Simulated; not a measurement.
# Charge state 0 of Be_Al-H in AlP (F-43m), part 2 of 2

How does the lattice of AlP (F-43m) respond to Be_Al-H at charge 0, and which states lie at the filling edge? The model is a cell of 64 host atoms with 1 Be put on a site of the host and 1 H added.

Plane-wave PAW DFT, PBE; relaxation and single points of a defect supercell.

So far. Step 2 (Relaxing the atoms, PBE): Neighbours of the added atoms: H65: P8 1.43, Be57 1.88, P31 2.98 Å.

**3. Single point on the relaxed structure**

Level of this step: plane-wave PAW DFT, PBE; single point of a neutral defect supercell on the structure relaxed with PBE.

The relaxed structure is kept and the sampling changed to a 2×2×2 shifted mesh. This run also reports how far each state near the gap is spread.

The sampling is now a 2×2×2 shifted mesh.

File q0.point/input.yaml:

```yaml
crystal:
  checkpoint: "../q0.relax_smeared.run"
  host: checkpoint
basis:
  ecutwfc: 420
  xc_grid: 2
hamiltonian:
  xc: pbe
kpoints:
  mp_grid: { grid: [2, 2, 2], shift: [0.5, 0.5, 0.5] }
scf:
  occupations: { method: fermi_dirac, width: 0.01 }
  max_iter: 100
output:
  forces: true
  eigenvalues: true
  charged_corrections:
    epsilon: 8.12
    static_epsilon: 10.38
    defect_position: [0.5, 0.5, 0.5]
  eigenstates: { localisation: true }
  populations: true
  band_densities: [{ bands: [v1, v1] }, { bands: [c1, c1] }]
  write_density: true
  write_potential: true
  volumetric_format: npy
  elf: true
checkpoint:
  read: "../q0.relax_smeared.run"
  write: "../q0.point.run"
  compress: false
  write_wavefunctions: false
  write_every: 100000
```

Run with:

```console
> dft run input.yaml --threads 4 --pin off --max-ram 9420MiB --backend cpu --events-out ev --progress --plain --runs-dir out
```

Numbers of over 12 decimals in the logs are rounded to 6 here.

The program printed:

```text
[...]
crystal.checkpoint: the structure is that of <dir>, a `relax` run, at its step 9: its result, under pbe at a charge of 0 e; 65 atoms read, 0 with a starting moment; crystal.structure_sha256 for this input is
[...]
Crystal: 65 atoms, lattice volume = 1336.132 Å³
Basis set: ecut = 420 eV, 26001 PW (Γ), exchange–correlation on 150×150×150 points (8 copies of the dense FFT grid, shifted against one another)
Bands: 193, of which v1, the nominal top of the filled ones, is band 128 counted from 1 (127 counted from 0)
Symmetry: 1 space group operations
[...]
k-points: 4 of 8 (time reversal used)
[...]
SCF iter   6: F=-40992.086430 eV  HF=-40992.086430 eV  |F-HF|=3.17e-8  |Δ(HF+E_count)|=   1.18e-6  Δρ=1.74e-6  dr2=5.70e-8  ethr=3.91e-11  ⟨swp⟩=14.2  Hψ=6791  notcnv=0
SCF 1 converged in 6 iterations: F = -40992.086430 eV  dr2 = 5.70e-8
[...]
SCF converged after 6 iterations
Free energy (F): -40992.086430 eV
[...]
Internal energy: -40992.086430 eV  (E = F + TS)
E sigma→0 (E₀):  -40992.086430 eV
Fermi energy:    5.657947 eV
[...]
--- Forces (eV/Å), atoms counted from 1 ---
  atom   1  Al     0.00380318     0.00347756    -0.00324549
  atom   2  Al     0.00760455     0.00192175    -0.00147754
  [... 5 atoms left out ...]
  atom   8  P     -0.02837927    -0.02940643     0.02920854
  [... 18 atoms left out ...]
  atom  27  Al    -0.00365125     0.00121752    -0.00621816
  atom  28  Al    -0.00315335     0.00582059    -0.00103321
  [... 2 atoms left out ...]
  atom  31  P     -0.00449067    -0.00492493     0.00537356
  [... 10 atoms left out ...]
  atom  42  Al     0.00577986     0.00106960     0.00379641
  [... 1 atom left out ...]
  atom  44  Al     0.00083470     0.00570216     0.00357399
  [... 1 atom left out ...]
  atom  46  P     -0.00518126    -0.00504601     0.00416891
  [... 6 atoms left out ...]
  atom  53  P     -0.00512957    -0.00425254     0.00558710
  [... 3 atoms left out ...]
  atom  57  Be    -0.03017140    -0.02952817     0.02950046
  [... 7 atoms left out ...]
  atom  65  H      0.09861069     0.09780205    -0.09701637
  max |Σ_I F_I| component: 3.42e-5 eV/Å
--- Band table (eV) ---
[...]
[... further k-points left out ...]
--- Löwdin populations: 65 sites ---
  site symbol       q [e]
     0     Al      2.6039
     1     Al      2.6038
  [... 5 atoms left out ...]
     7      P      5.1048
  [... 18 atoms left out ...]
    26     Al      2.6051
    27     Al      2.6051
  [... 2 atoms left out ...]
    30      P      5.5980
  [... 10 atoms left out ...]
    41     Al      2.6051
  [... 1 atom left out ...]
    43     Al      2.6051
  [... 1 atom left out ...]
    45      P      5.5981
  [... 6 atoms left out ...]
    52      P      5.5981
  [... 3 atoms left out ...]
    56     Be      0.6364
  [... 7 atoms left out ...]
    64      H      1.0653
  spilling = 0.008368 (of n_electrons = 256.000000)
--- Band densities, each state counted as filled ---
  window                                       electrons  max residual (eV)  cut levels
  bands: [v1, v1]                               2.000000             2.6e-9           1
  bands: [c1, c1]                               2.000000             1.1e-4           0
```

Wall time 64 s (4 threads of Arm Neoverse V2, shared host); peak memory 4.4 GiB.

Reading the cycles: dr2 is the Hartree energy of the density residual (eV), the measure of convergence; HF is the Harris–Foulkes estimate of the energy, which meets the free energy F at convergence.

Under PBE at a 2×2×2 shifted mesh the largest force component on this structure is 0.10 eV/Å.

From eigenstates.tsv, first k-point; energies on the run's zero. The participation number counts the atoms that a state is spread over, of 65; bands count from 0.

```
spin  band  energy (eV)  occupation  participation  largest share on  share
both   122        4.101        2.00           52.0               P31   0.04
both   123        4.301        2.00           46.9               P64   0.04
both   124        4.301        2.00           46.9               P64   0.04
both   125        4.325        2.00           45.0               P16   0.03
both   126        4.603        2.00           50.0               P31   0.03
both   127        4.603        2.00           50.0               P46   0.03
both   128        6.735        0.00           57.6              Be57   0.05
both   129        6.875        0.00           61.1               Al3   0.02
both   130        6.875        0.00           61.1               Al2   0.02
both   131        7.340        0.00           27.8                P8   0.10
both   132        7.511        0.00           61.3              Al33   0.02
```

Under PBE at the first k-point of a 2×2×2 shifted mesh, the highest filled state is spread over 50 of 65 atoms, and the lowest empty one, 2.13 eV above it, is spread over 58 of 65 atoms.

Löwdin populations of the atoms near the centre, and their excess over far atoms of the same element, which can also hold differences between inequivalent host sites (the log counts sites from 0):

```
atom  distance from the centre (Å)  electrons  excess
Be57                          0.59      0.636       -
 H65                          1.29      1.065       -
 P46                          2.28      5.598   0.260
 P31                          2.28      5.598   0.260
 P53                          2.28      5.598   0.260
  P8                          2.71      5.105  -0.233
Al42                          3.84      2.605   0.001
Al27                          3.84      2.605   0.001
```

Smooth density of the highest filled band in the ac plane at fractional y = 0.500, through the centre, with atoms of Al and Be within 0.45 Å of it.

Values in units of 1e-3 Å⁻³, 13 rows by 16 columns, each cell a mean:
```
0.6 1.2 0.7 0.2 0.1 0.4 0.3 0.1 0.6 1.3 0.8 0.2 0.1 0.3 0.2 0.1
0.5 1.3 1.5 0.7 0.7 1.9 1.3 0.3 0.4 1.2 1.7 0.9 0.7 1.7 1.1 0.2
0.0 0.3 1.0 0.9 0.7 1.6 0.8 0.1 0.0 0.3 1.3 1.0 0.8 1.7 0.8 0.1
0.0 0.2 0.2 0.2 0.5 1.4 0.8 0.2 0.1 0.2 0.2 0.2 0.4 1.1 0.5 0.1
0.4 1.3 0.9 0.2 0.9 2.3 2.1 0.7 0.6 1.8 0.9 0.2 0.8 1.6 1.6 0.7
0.9 2.0 1.1 0.2 0.1 0.5 1.3 1.2 2.2 3.6 1.4 0.2 0.1 0.4 1.3 1.1
0.2 0.8 0.3 0.1 0.0 0.1 0.2 0.3 0.8 1.3 0.4 0.1 0.0 0.1 0.3 0.2
0.7 1.6 1.2 0.4 0.1 0.2 0.1 0.1 0.7 1.5 1.7 0.8 0.3 1.0 0.7 0.2
0.1 0.6 1.3 0.9 0.5 0.7 0.3 0.1 0.2 0.8 2.3 1.7 0.9 2.2 1.4 0.3
0.0 0.1 0.5 0.3 0.2 0.5 0.2 0.0 0.0 0.1 0.7 0.5 0.3 0.9 0.4 0.1
0.1 0.4 0.3 0.1 0.6 1.3 0.9 0.3 0.2 0.6 0.4 0.2 0.7 1.3 0.9 0.3
0.8 1.7 1.0 0.2 0.3 0.8 1.5 1.0 0.9 2.0 1.3 0.2 0.3 0.9 1.6 1.0
0.5 1.1 0.5 0.1 0.0 0.1 0.8 0.6 0.5 1.2 0.5 0.1 0.0 0.2 0.9 0.6
```
Columns run along a (11.0 Å), rows up along c (11.0 Å). Atoms in or near the plane, at fractional coordinates: Al at (0.00, 0.00), Al at (0.24, 0.24), Al at (0.00, 0.50), Al at (0.26, 0.75), Al at (0.50, 0.00), Al at (0.75, 0.25), Be at (0.53, 0.53), Al at (0.75, 0.75).

Smooth density of the lowest empty band in the ac plane at fractional y = 0.500, through the centre, with atoms of Al and Be within 0.45 Å of it.

Ten steps, logarithmic in the rise over the least value, from '0' (0.02 × 1e-2 Å⁻³) to '9' (3.05 × 1e-2 Å⁻³), each cell a mean:
```
1221000000112211111100000111221
3322111110000122221001111110112
2332222210000012222222221011012
1222222221000011222233331001111
1111112211100011111123321110011
0011222000111100011112111221100
1123454211221100233343212332100
1234556532111101355655322333200
2445555542122201467765421233100
3555554321134442467765320122211
3455433210145677656664310122221
0233211100246799963332100122221
1221000000136799974100000111221
3332111111014678765310010000112
2333322211101355554321111000012
1222233222210022322111211000001
1001122222211000001122110110001
0012221012221100112343100121100
0234554112322100123455311222100
1345565422232100234556531222100
2355665421232101345555431122200
3455554310123212455554320123221
3455433210123321355443210123332
1243211100123320134321100122321
```
Columns run along a (11.0 Å), rows up along c (11.0 Å). Atoms in or near the plane, at fractional coordinates: Al at (0.00, 0.00), Al at (0.24, 0.24), Al at (0.00, 0.50), Al at (0.26, 0.75), Al at (0.50, 0.00), Al at (0.75, 0.25), Be at (0.53, 0.53), Al at (0.75, 0.75).

Valence density in the ac plane at fractional y = 0.500, through the centre, with atoms of Al and Be within 0.45 Å of it. It is the smooth field of the valence electrons, not physical close to the nuclei.

Ten even steps from '0' (0.02 e/Å³) to '9' (0.31 e/Å³), each cell a mean:
```
2355310000135532245421000124542
4665421111245664566532111235665
4455543223455544455543323345554
1234565556654321123456555665422
0013466435653100012356434654210
0002353112542100001354212453100
0012464223642100012355322553100
1123566546754211123577645664311
2345555445555433457776544555432
5566532112345555799863212245665
3565321000123455689742100124664
1254210000012343366521000013541
2355310000012343455421000023552
4565421000113443345432111235665
4455543222223321234554323455554
1234565444332100123566555665422
0013465445531000012466434664210
0012453123531000001354212453100
0012453124542100001355323553100
0123576446653211113466555654311
2345555444555432234555444555432
5565432212345655566543212245665
3565321001135653466421000124664
1254210000124521145320000013541
```
Columns run along a (11.0 Å), rows up along c (11.0 Å). Atoms in or near the plane, at fractional coordinates: Al at (0.00, 0.00), Al at (0.24, 0.24), Al at (0.00, 0.50), Al at (0.26, 0.75), Al at (0.50, 0.00), Al at (0.75, 0.25), Be at (0.53, 0.53), Al at (0.75, 0.75).

From the caveats of place-levels on the PBE run of this state at a 2×2×2 shifted mesh, each cut to its opening words:

- charge 0: its displacements don't fall off away from the defect: farther atoms stand 0.02 Å off the host's places

**4. Outcome**

```json
{
  "charge": "0",
  "total moment": "none, the run has no spin polarisation",
  "energy gained in the first finished relaxation of this state as set up": "6.16 eV, from the start as set up",
  "largest displacement from the places given at the start": "0.59 Å",
  "atoms nearest to the centre": "Be 0.59, H 1.29, P 2.28, P 2.28, P 2.28, P 2.71 Å",
  "highest filled state at the first k-point": "spread over 50 of 65 atoms",
  "lowest empty state at the first k-point": "2.13 eV above it, spread over 58 of 65 atoms"
}
```

What this shows: At charge 0 the cell relaxes by 6.16 eV from its start (a figure that depends in part on that start) in its first finished relaxation; after the last one (PBE) atoms stand up to 0.59 Å from the places given at the start; at the first k-point the highest filled state is spread over 50 of 65 atoms and the lowest empty one lies 2.13 eV above it. place-levels (PBE) holds charge 0 at 0 μB. The energy fell by 6.164 eV from the randomly displaced start; against the sites as typed, Be57 ends farthest off, by 0.59 Å, once the mean shift is taken out. Limits: PBE makes the gap too small and tends to spread out bound carriers.

[Logs are printed without paths, hosts, clocks, repeated set-up lines and the standing remarks that a program may print on its own settings, such as how far it seeks lower states.]

[Hosts, paths, dates, database ids (printed as entryN), source tags and the programs' standing remarks are cut or masked in the printed files.]

[A defect's name tells the site on which it was built; relaxed atoms can leave that site.]

[For some hosts the program warned that the k-mesh of the response run may be too coarse for force constants and the static dielectric constant; such warnings are not shown here.]
